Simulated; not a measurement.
# AlOCl (Pmmn): what size, symmetry and threads cost in G0W0

Wanted: scaling of time and memory of G0W0 for AlOCl (Pmmn), at one physical accuracy.

Program: an electronic-structure code. Level of theory: G0W0 on LDA, plane waves, PAW. Results are calculated unless marked as measured.

Most raw output is cut from this account.

## 1. The structure

The structure is orthorhombic, space group Pmmn (No. 59). The conventional cell has a = 3.141 Å, b = 3.619 Å, c = 7.926 Å, α = 90.00°, β = 90.00°, γ = 90.00°. Al has 4 O at 1.86 to 1.98 Å and 2 Cl at 2.29 Å nearest. Cl has 2 Al at 2.29 Å nearest. Nearest to O lie 4 Al at 1.86 to 1.98 Å. Farther neighbours and most contacts between anions are not listed.

The cell and positions are those that the Materials Project relaxed with its own functionals (PBE, PBE+U or r2SCAN), kept fixed. The default PAW set here is soft_2. Its files were made with PBE.

## 2. 6 atoms (1×1×1 cells), 4×4×2 mesh

Now the one-shot GW correction: screening in the RPA, then the self-energy of the levels asked for.

input.yaml

```yaml
crystal:
  lattice:
    - [3.14144015, 0.0, 0.0]
    - [0.0, 3.61902334, 0.0]
    - [0.0, 0.0, 7.9259866]
  atoms:
    - { symbol: Al, position: [0.5, 0.0, 0.89637342] }
    - { symbol: Al, position: [0.0, 0.5, 0.10362658] }
    - { symbol: Cl, position: [0.0, 0.0, 0.68555088] }
    - { symbol: Cl, position: [0.5, 0.5, 0.31444912] }
    - { symbol: O, position: [0.5, 0.5, 0.95138875] }
    - { symbol: O, position: [0.0, 0.0, 0.04861125] }
kpoints:
  mp_grid: { grid: [4, 4, 2] }
hamiltonian:
  xc: lda
scf:
  occupations: { method: fixed }
gw:
  n_empty_bands: 95
  ecut_chi: 60.0
  qp_bands: [v1, c1]
  qp_kpoints: band_edges
  screening: { model: contour_deformation }
```

Run with:

```sh
$ dft run input.yaml --threads 16 --pin off --max-ram 36864MiB --backend cpu --events-out ev --progress --plain --runs-dir out
```

Elapsed: 4.3 s, on 16 threads of Arm Neoverse V2, shared host; peak memory 0.85 GiB; 46 s of CPU time.

Numbers from this step:

```yaml
bands_summed: 111
rpa_eps_infinity_on_this_mesh_eigenvalues: 2.794, 2.878, 3.466
plane_waves_in_the_screening_matrix: 85
q_points_in_the_mesh: 32
g0w0_gap_on_the_mesh: 8.308 eV
k_of_the_valence_top: -0.5, 0, 0
k_of_the_conduction_bottom: 0, 0, 0
starting_gap_on_the_mesh: 5.570 eV
z_at_the_valence_top: 0.8084
z_at_the_conduction_bottom: 0.8466
least_direct_g0w0_gap_on_the_computed_points: 8.361 eV
```

The gap on the mesh goes from 5.57 eV to 8.31 eV, a correction of +2.74 eV. Between the two edge states, bare exchange in place of the xc potential would open the gap by 9.54 eV, and correlation takes back 6.80 eV.

## 3. No symmetry, 4×4×2 mesh

Edit input.yaml of step 2 so:

```diff
@@ -12,2 +12,3 @@
     - { symbol: O, position: [0.0, 0.0, 0.04861125] }
+  symmetry: { detect: false }
 kpoints:
```

Wall time 6.8 s (16 threads); peak memory 1.2 GiB; 75 s of CPU time.

This step gave:

| Quantity | Value |
| --- | --- |
| bands summed | 111 |
| RPA ε∞ on this mesh (eigenvalues) | 2.794, 2.878, 3.466 |
| plane waves in the screening matrix | 85 |
| G0W0 gap on the mesh | 8.308 eV |
| k of the valence top | -0.5, 0, 0 |
| k of the conduction bottom | 0, 0, 0 |
| starting gap on the mesh | 5.570 eV |
| least direct G0W0 gap on the computed points | 8.361 eV |

Against the run with 4×4×2 mesh, 95 empty bands, screening to 60 eV, the gap moves by +0.000 eV.

## 4. 1 thread, 4×4×2 mesh

Edit input.yaml of step 3 so:

```diff
@@ -12,3 +12,2 @@
     - { symbol: O, position: [0.0, 0.0, 0.04861125] }
-  symmetry: { detect: false }
 kpoints:
```

Run with:

```sh
$ dft run input.yaml --threads 1 --pin off --max-ram 36864MiB --backend cpu --events-out ev --progress --plain --runs-dir out
```

The job ended after 30 s (1 thread; peak memory 0.35 GiB).

(Unchanged from step 3.)

Against the run with 4×4×2 mesh, 95 empty bands, screening to 60 eV, the gap moves by +0.000 eV.

## 5. 2 threads, 4×4×2 mesh

input.yaml is that of step 4.

Run with:

```sh
$ dft run input.yaml --threads 2 --pin off --max-ram 36864MiB --backend cpu --events-out ev --progress --plain --runs-dir out
```

Elapsed: 16 s, on 2 threads; peak memory 0.37 GiB.

Numbers from this step:

* bands summed: 111
* RPA ε∞ on this mesh (eigenvalues): 2.794, 2.878, 3.466
* plane waves in the screening matrix: 85
* G0W0 gap on the mesh: 8.308 eV
* k of the valence top: -0.5, 0, 0
* k of the conduction bottom: 0, 0, 0
* starting gap on the mesh: 5.570 eV
* least direct G0W0 gap on the computed points: 8.361 eV

Against the run with 4×4×2 mesh, 95 empty bands, screening to 60 eV, the gap moves by +0.000 eV.

## 6. 4 threads, 4×4×2 mesh

input.yaml is that of step 5.

Run with:

```sh
$ dft run input.yaml --threads 4 --pin off --max-ram 36864MiB --backend cpu --events-out ev --progress --plain --runs-dir out
```

It took 9.2 s on 4 threads; peak memory 0.44 GiB.

(Unchanged from step 3.)

Against the run with 4×4×2 mesh, 95 empty bands, screening to 60 eV, the gap moves by +0.000 eV.

## 7. 8 threads, 4×4×2 mesh

input.yaml is that of step 6.

Run with:

```sh
$ dft run input.yaml --threads 8 --pin off --max-ram 36864MiB --backend cpu --events-out ev --progress --plain --runs-dir out
```

The job ended after 5.8 s (8 threads; peak memory 0.57 GiB; 38 s of CPU time).

Numbers from this step:

- bands summed: 111
- RPA ε∞ on this mesh (eigenvalues): 2.794, 2.878, 3.466
- plane waves in the screening matrix: 85
- G0W0 gap on the mesh: 8.308 eV
- k of the valence top: -0.5, 0, 0
- k of the conduction bottom: 0, 0, 0
- starting gap on the mesh: 5.570 eV
- least direct G0W0 gap on the computed points: 8.361 eV

Against the run with 4×4×2 mesh, 95 empty bands, screening to 60 eV, the gap moves by +0.000 eV.

## 8. 12 atoms (2×1×1 cells), 2×4×2 mesh

input.yaml

```yaml
crystal:
  lattice:
    - [6.2828803, 0.0, 0.0]
    - [0.0, 3.61902334, 0.0]
    - [0.0, 0.0, 7.9259866]
  atoms:
    - { symbol: Al, position: [0.25, 0.0, 0.89637342] }
    - { symbol: Al, position: [0.0, 0.5, 0.10362658] }
    - { symbol: Cl, position: [0.0, 0.0, 0.68555088] }
    - { symbol: Cl, position: [0.25, 0.5, 0.31444912] }
    - { symbol: O, position: [0.25, 0.5, 0.95138875] }
    - { symbol: O, position: [0.0, 0.0, 0.04861125] }
    - { symbol: Al, position: [0.75, 0.0, 0.89637342] }
    - { symbol: Al, position: [0.5, 0.5, 0.10362658] }
    - { symbol: Cl, position: [0.5, 0.0, 0.68555088] }
    - { symbol: Cl, position: [0.75, 0.5, 0.31444912] }
    - { symbol: O, position: [0.75, 0.5, 0.95138875] }
    - { symbol: O, position: [0.5, 0.0, 0.04861125] }
kpoints:
  mp_grid: { grid: [2, 4, 2] }
hamiltonian:
  xc: lda
scf:
  occupations: { method: fixed }
gw:
  n_empty_bands: 190
  ecut_chi: 60.0
  qp_bands: [v1, c1]
  qp_kpoints: band_edges
  screening: { model: contour_deformation }
```

Run with:

```sh
$ dft run input.yaml --threads 16 --pin off --max-ram 36864MiB --backend cpu --events-out ev --progress --plain --runs-dir out
```

The job ended after 11 s (16 threads; peak memory 2 GiB; 2.6 min of CPU time).

This step gave:

```
bands summed                                 : 222
RPA ε∞ on this mesh (eigenvalues)            : 2.794, 2.878, 3.466
plane waves in the screening matrix          : 193
G0W0 gap on the mesh                         : 8.308 eV
k of the valence top                         : 0, 0, 0
k of the conduction bottom                   : 0, 0, 0
starting gap on the mesh                     : 5.570 eV
least direct G0W0 gap on the computed points : 8.308 eV
```

The gap on the mesh goes from 5.57 eV to 8.31 eV, a correction of +2.74 eV. Between the two edge states, bare exchange in place of the xc potential would open the gap by 9.54 eV, and correlation takes back 6.80 eV.

## 9. 24 atoms (2×2×1 cells), 2×2×2 mesh

input.yaml

```yaml
crystal:
  lattice:
    - [6.2828803, 0.0, 0.0]
    - [0.0, 7.23804668, 0.0]
    - [0.0, 0.0, 7.9259866]
  atoms:
    - { symbol: Al, position: [0.25, 0.0, 0.89637342] }
    - { symbol: Al, position: [0.0, 0.25, 0.10362658] }
    - { symbol: Cl, position: [0.0, 0.0, 0.68555088] }
    - { symbol: Cl, position: [0.25, 0.25, 0.31444912] }
    - { symbol: O, position: [0.25, 0.25, 0.95138875] }
    - { symbol: O, position: [0.0, 0.0, 0.04861125] }
    - { symbol: Al, position: [0.25, 0.5, 0.89637342] }
    - { symbol: Al, position: [0.0, 0.75, 0.10362658] }
    - { symbol: Cl, position: [0.0, 0.5, 0.68555088] }
    - { symbol: Cl, position: [0.25, 0.75, 0.31444912] }
    - { symbol: O, position: [0.25, 0.75, 0.95138875] }
    - { symbol: O, position: [0.0, 0.5, 0.04861125] }
    - { symbol: Al, position: [0.75, 0.0, 0.89637342] }
    - { symbol: Al, position: [0.5, 0.25, 0.10362658] }
    - { symbol: Cl, position: [0.5, 0.0, 0.68555088] }
    - { symbol: Cl, position: [0.75, 0.25, 0.31444912] }
    - { symbol: O, position: [0.75, 0.25, 0.95138875] }
    - { symbol: O, position: [0.5, 0.0, 0.04861125] }
    - { symbol: Al, position: [0.75, 0.5, 0.89637342] }
    - { symbol: Al, position: [0.5, 0.75, 0.10362658] }
    - { symbol: Cl, position: [0.5, 0.5, 0.68555088] }
    - { symbol: Cl, position: [0.75, 0.75, 0.31444912] }
    - { symbol: O, position: [0.75, 0.75, 0.95138875] }
    - { symbol: O, position: [0.5, 0.5, 0.04861125] }
kpoints:
  mp_grid: { grid: [2, 2, 2] }
hamiltonian:
  xc: lda
scf:
  occupations: { method: fixed }
gw:
  n_empty_bands: 380
  ecut_chi: 60.0
  qp_bands: [v1, c1]
  qp_kpoints: band_edges
  screening: { model: contour_deformation }
```

Elapsed: 41 s, on 16 threads; peak memory 4.6 GiB.

This step gave:

```
bands summed                                 : 444
RPA ε∞ on this mesh (eigenvalues)            : 2.794, 2.878, 3.466
plane waves in the screening matrix          : 373
G0W0 gap on the mesh                         : 8.308 eV
k of the valence top                         : 0, 0, 0
k of the conduction bottom                   : 0, 0, 0
starting gap on the mesh                     : 5.570 eV
least direct G0W0 gap on the computed points : 8.308 eV
```

The gap on the mesh goes from 5.57 eV to 8.31 eV, a correction of +2.74 eV. Between the two edge states, bare exchange in place of the xc potential would open the gap by 9.54 eV, and correlation takes back 6.80 eV.

## 10. 48 atoms (2×2×2 cells), 2×2×1 mesh

input.yaml

```yaml
crystal:
  lattice:
    - [6.2828803, 0.0, 0.0]
    - [0.0, 7.23804668, 0.0]
    - [0.0, 0.0, 15.8519732]
  atoms:
    - { symbol: Al, position: [0.25, 0.0, 0.44818671] }
    - { symbol: Al, position: [0.0, 0.25, 0.05181329] }
    - { symbol: Cl, position: [0.0, 0.0, 0.34277544] }
    - { symbol: Cl, position: [0.25, 0.25, 0.15722456] }
    - { symbol: O, position: [0.25, 0.25, 0.475694375] }
    - { symbol: O, position: [0.0, 0.0, 0.024305625] }
    - { symbol: Al, position: [0.25, 0.0, 0.94818671] }
    - { symbol: Al, position: [0.0, 0.25, 0.55181329] }
[... 36 atom lines left out ...]
    - { symbol: Cl, position: [0.5, 0.5, 0.84277544] }
    - { symbol: Cl, position: [0.75, 0.75, 0.65722456] }
    - { symbol: O, position: [0.75, 0.75, 0.975694375] }
    - { symbol: O, position: [0.5, 0.5, 0.524305625] }
kpoints:
  mp_grid: { grid: [2, 2, 1] }
hamiltonian:
  xc: lda
scf:
  occupations: { method: fixed }
gw:
  n_empty_bands: 760
  ecut_chi: 60.0
  qp_bands: [v1, c1]
  qp_kpoints: band_edges
  screening: { model: contour_deformation }
```

Run time: 2.1 min. Hardware: 16 threads; peak memory 11 GiB.

This step gave:

```
bands summed                                 : 888
RPA ε∞ on this mesh (eigenvalues)            : 2.794, 2.878, 3.466
plane waves in the screening matrix          : 743
G0W0 gap on the mesh                         : 8.308 eV
k of the valence top                         : 0, 0, 0
k of the conduction bottom                   : 0, 0, 0
starting gap on the mesh                     : 5.570 eV
least direct G0W0 gap on the computed points : 8.308 eV
```

The gap on the mesh goes from 5.57 eV to 8.31 eV, a correction of +2.74 eV. Between the two edge states, bare exchange in place of the xc potential would open the gap by 9.54 eV, and correlation takes back 6.80 eV.

## 11. 96 atoms (4×2×2 cells), 1×2×1 mesh

input.yaml

```yaml
crystal:
  lattice:
    - [12.5657606, 0.0, 0.0]
    - [0.0, 7.23804668, 0.0]
    - [0.0, 0.0, 15.8519732]
  atoms:
    - { symbol: Al, position: [0.125, 0.0, 0.44818671] }
    - { symbol: Al, position: [0.0, 0.25, 0.05181329] }
    - { symbol: Cl, position: [0.0, 0.0, 0.34277544] }
    - { symbol: Cl, position: [0.125, 0.25, 0.15722456] }
    - { symbol: O, position: [0.125, 0.25, 0.475694375] }
    - { symbol: O, position: [0.0, 0.0, 0.024305625] }
    - { symbol: Al, position: [0.125, 0.0, 0.94818671] }
    - { symbol: Al, position: [0.0, 0.25, 0.55181329] }
    - { symbol: Cl, position: [0.0, 0.0, 0.84277544] }
    - { symbol: Cl, position: [0.125, 0.25, 0.65722456] }
    - { symbol: O, position: [0.125, 0.25, 0.975694375] }
    - { symbol: O, position: [0.0, 0.0, 0.524305625] }
    - { symbol: Al, position: [0.125, 0.5, 0.44818671] }
    - { symbol: Al, position: [0.0, 0.75, 0.05181329] }
    - { symbol: Cl, position: [0.0, 0.5, 0.34277544] }
    - { symbol: Cl, position: [0.125, 0.75, 0.15722456] }
    - { symbol: O, position: [0.125, 0.75, 0.475694375] }
    - { symbol: O, position: [0.0, 0.5, 0.024305625] }
    - { symbol: Al, position: [0.125, 0.5, 0.94818671] }
    - { symbol: Al, position: [0.0, 0.75, 0.55181329] }
    - { symbol: Cl, position: [0.0, 0.5, 0.84277544] }
    - { symbol: Cl, position: [0.125, 0.75, 0.65722456] }
    - { symbol: O, position: [0.125, 0.75, 0.975694375] }
    - { symbol: O, position: [0.0, 0.5, 0.524305625] }
    - { symbol: Al, position: [0.375, 0.0, 0.44818671] }
    - { symbol: Al, position: [0.25, 0.25, 0.05181329] }
    - { symbol: Cl, position: [0.25, 0.0, 0.34277544] }
    - { symbol: Cl, position: [0.375, 0.25, 0.15722456] }
    - { symbol: O, position: [0.375, 0.25, 0.475694375] }
    - { symbol: O, position: [0.25, 0.0, 0.024305625] }
[... 60 atom lines left out ...]
    - { symbol: Al, position: [0.875, 0.5, 0.94818671] }
    - { symbol: Al, position: [0.75, 0.75, 0.55181329] }
    - { symbol: Cl, position: [0.75, 0.5, 0.84277544] }
    - { symbol: Cl, position: [0.875, 0.75, 0.65722456] }
    - { symbol: O, position: [0.875, 0.75, 0.975694375] }
    - { symbol: O, position: [0.75, 0.5, 0.524305625] }
kpoints:
  mp_grid: { grid: [1, 2, 1] }
hamiltonian:
  xc: lda
scf:
  occupations: { method: fixed }
gw:
  n_empty_bands: 1520
  ecut_chi: 60.0
  qp_bands: [v1, c1]
  qp_kpoints: band_edges
  screening: { model: contour_deformation }
```

Run time: 7.3 min. Hardware: 16 threads; peak memory 23 GiB; 1.5 h of CPU time.

Numbers from this step:

```
bands summed                                 : 1776
RPA ε∞ on this mesh (eigenvalues)            : 2.794, 2.878, 3.466
plane waves in the screening matrix          : 1527
G0W0 gap on the mesh                         : 8.308 eV
k of the valence top                         : 0, 0, 0
k of the conduction bottom                   : 0, 0, 0
starting gap on the mesh                     : 5.570 eV
least direct G0W0 gap on the computed points : 8.308 eV
```

The gap on the mesh goes from 5.57 eV to 8.31 eV, a correction of +2.74 eV. Between the two edge states, bare exchange in place of the xc potential would open the gap by 9.54 eV, and correlation takes back 6.80 eV.

## 12. The runs together

A supercell on the folded mesh samples the same points as the primitive cell, so the gap should stay. Times are wall times on shared hardware, named with each run.

| run | mesh | irreducible k | bands | screening plane waves | threads | gap (eV) | time | CPU time | host memory (GiB) |
| --- | --- | --- | --- | --- | --- | --- | --- | --- | --- |
| 6 atoms (1×1×1 cells) | 4×4×2 | 18 | 111 | 85 | 16 | 8.308 | 4.3 s | 46 s | 0.85 |
| no symmetry | 4×4×2 | 20 | 111 | 85 | 16 | 8.308 | 6.8 s | 75 s | 1.2 |
| 1 thread | 4×4×2 | 18 | 111 | 85 | 1 | 8.308 | 30 s | 30 s | 0.35 |
| 2 threads | 4×4×2 | 18 | 111 | 85 | 2 | 8.308 | 16 s | 31 s | 0.37 |
| 4 threads | 4×4×2 | 18 | 111 | 85 | 4 | 8.308 | 9.2 s | 33 s | 0.44 |
| 8 threads | 4×4×2 | 18 | 111 | 85 | 8 | 8.308 | 5.8 s | 38 s | 0.57 |
| 12 atoms (2×1×1 cells) | 2×4×2 | 12 | 222 | 193 | 16 | 8.308 | 11 s | 2.6 min | 2.0 |
| 24 atoms (2×2×1 cells) | 2×2×2 | 8 | 444 | 373 | 16 | 8.308 | 41 s | 9.9 min | 4.6 |
| 48 atoms (2×2×2 cells) | 2×2×1 | 4 | 888 | 743 | 16 | 8.308 | 2.1 min | 30 min | 11 |
| 96 atoms (4×2×2 cells) | 1×2×1 | 2 | 1776 | 1527 | 16 | 8.308 | 7.3 min | 1.5 h | 23 |

## 13. Results

```
6 atoms (1×1×1 cells)  : 4.3 s, gap 8.31 eV
no symmetry            : 6.8 s, gap 8.31 eV
1 thread               : 30 s, gap 8.31 eV
2 threads              : 16 s, gap 8.31 eV
4 threads              : 9.2 s, gap 8.31 eV
8 threads              : 5.8 s, gap 8.31 eV
12 atoms (2×1×1 cells) : 11 s, gap 8.31 eV
24 atoms (2×2×1 cells) : 41 s, gap 8.31 eV
48 atoms (2×2×2 cells) : 2.1 min, gap 8.31 eV
96 atoms (4×2×2 cells) : 7.3 min, gap 8.31 eV
```

From 6 to 96 atoms the gap stays within 0.001 eV, while the time grows 102-fold. Over the last step it grows as about the power 1.8 of the size; fewer k points offset part of the fourth-power cost of the screening. Without symmetry the mesh holds 20 points in place of 18, the time changes by less than twofold and the gap changes by +0.000 eV. Going from 1 to 16 threads speeds the run 7.0-fold, an efficiency of about 44 %. The host was shared, so single times are good to a factor of about two.

[Paths, hosts, dates, memory and timing lines, banners, echoed tables and standing remarks are left out of the program output.]

[Logs are printed without paths, hosts, clocks, repeated set-up lines and the standing remarks that a program may print on its own settings, such as how far it seeks lower states.]

[Runs of the session that timed out or met a known fault of the program may be left out.]

[Cells called generated may have been cut or substituted from an entry of the Crystallography Open Database or the Materials Project.]

[Hosts, paths, dates, database ids (printed as entryN), source tags and the programs' standing remarks are cut or masked in the printed files.]
